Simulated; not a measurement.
In doubt: one-shot GW on d or f shells is unsure, so the values of those runs are not to be relied on.

G0W0 rungs for InAgTe2 (I-42d).

```yaml
crystal:
  lattice:
    - [-3.23360, 3.23360, 6.31655]
    - [3.23360, -3.23360, 6.31655]
    - [3.23360, 3.23360, -6.31655]
  atoms:
    - { symbol: In, position: [0.50000, 0.50000, 0.00000] }
    - { symbol: In, position: [0.25000, 0.75000, 0.50000] }
    - { symbol: Ag, position: [0.00000, 0.00000, 0.00000] }
    - { symbol: Ag, position: [0.75000, 0.25000, 0.50000] }
    - { symbol: Te, position: [0.37500, 0.38680, 0.51180] }
    - { symbol: Te, position: [0.61320, 0.12500, 0.98820] }
    - { symbol: Te, position: [0.87500, 0.86320, 0.48820] }
    - { symbol: Te, position: [0.13680, 0.62500, 0.01180] }
```

The cell and positions come from the Crystallography Open Database and are kept as given unless a step says otherwise. Spin-orbit coupling is left out unless a run names it.

Runs so far (start PBE, PAW set soft_1 files, 4×4×4 mesh). Times are wall times on 1 × NVIDIA H100 80GB HBM3 (shared by 6 runs) with 3 threads of AMD EPYC 7R13 (Zen 3), shared host, good to a factor of about two.

```
bands summed  cutoff (eV)  gap on the mesh (eV)  time
         227           42                 0.960  43 s
         525           84                 0.949  72 s
```

Question: What should the next rung give, with 1057 bands and screening to 140 eV, and where is the limit?

The error falls about as one over the bands when the cutoff rises with them. A line through the two highest rungs given predicts 0.944 eV; the run gave 0.913 eV, a miss of 0.031 eV, so the law fails here: the steps don't follow it yet. The two highest rungs put the limit near 0.878 eV, the pair below near 0.940 eV; neither can be trusted until a further rung is run.

Gaps are over the mesh's points; an edge off the mesh would be missed. Limits: not at the basis limit; d shell near the gap, gap tends to lie low; no spin-orbit coupling; coarse k mesh.

[Paths, hosts, dates, memory and timing lines, banners, echoed tables and standing remarks are left out of the program output.]

[Logs are printed without paths, hosts, clocks, repeated set-up lines and the standing remarks that a program may print on its own settings, such as how far it seeks lower states.]

[Runs of the session that timed out or met a known fault of the program may be left out.]

[Cells called generated may have been cut or substituted from an entry of the Crystallography Open Database or the Materials Project.]

[Hosts, paths, dates, database ids (printed as entryN), source tags and the programs' standing remarks are cut or masked in the printed files.]
